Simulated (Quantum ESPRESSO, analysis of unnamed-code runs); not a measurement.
Entries from a set of simulations; values are calculated unless marked as measured. Some values are withheld and marked by numbers in brackets.

**AlAs (F-43m):H_i (+1), modes by finite differences (Quantum ESPRESSO)**

The cell holds 55 atoms: 27 Al, 27 As and 1 H. Its edges and angles: a = 12.163 Å, b = 12.163 Å, c = 12.163 Å, α = 60.0°, β = 60.0°, γ = 60.0°. It derives from AlAs. Nearest the centre at fractional (0.375, 0.375, 0.542): H55 at 0.15 Å, As28 at 1.70 Å, Al29 at 1.74 Å, As30 at 3.18 Å, As12 at 3.18 Å, As24 at 3.18 Å, Al45 at 3.26 Å, Al27 at 3.27 Å. The cell carries charge +1.

| Item | Value |
| --- | --- |
| method | Quantum ESPRESSO plane-wave DFT, PBE, GBRV 1.5 PBE potentials; relaxation of all atoms of a defect supercell at fixed charge in a uniform background (and 2 further levels or steps) |
| program | Quantum ESPRESSO 7.5 and analysis of the unnamed code runs 0.2.0 |
| settings of one run | cutoff 612.256 eV, 116 bands, valence H: 1.0, As: 5.0, Al: 3.0 e, potential kinds H: us, As: us, Al: us |
| cost | 49 runs, 48 min in all on 4 MPI ranks of Arm Neoverse V1, shared host (the runs of this entry) |
| notes | The cell carries charge +1 in a uniform background. The program’s warnings: negative rho. Limits: harmonic modes at zero temperature, one cell at the zone centre, and PBE’s own bond lengths, which move frequencies by a few per cent; hydrogen in a bridge or a short hydrogen bond is strongly anharmonic, and modes on the outer displaced atoms depend on the cut. |
| atoms displaced | 8 |
| highest modes | [1] |
| highest mode lies on | H55, share 0.99 |

**Question.** What are the withheld values?

[1] highest modes (H_i (bond centre, by As)): 2048, 392, 385, 363 cm⁻¹. The highest mode lies at 2048 cm⁻¹, with a share of 0.99 on H55.

[Hosts, paths, dates, database ids (printed as entryN), source tags and the programs' standing remarks are cut or masked in the printed files.]
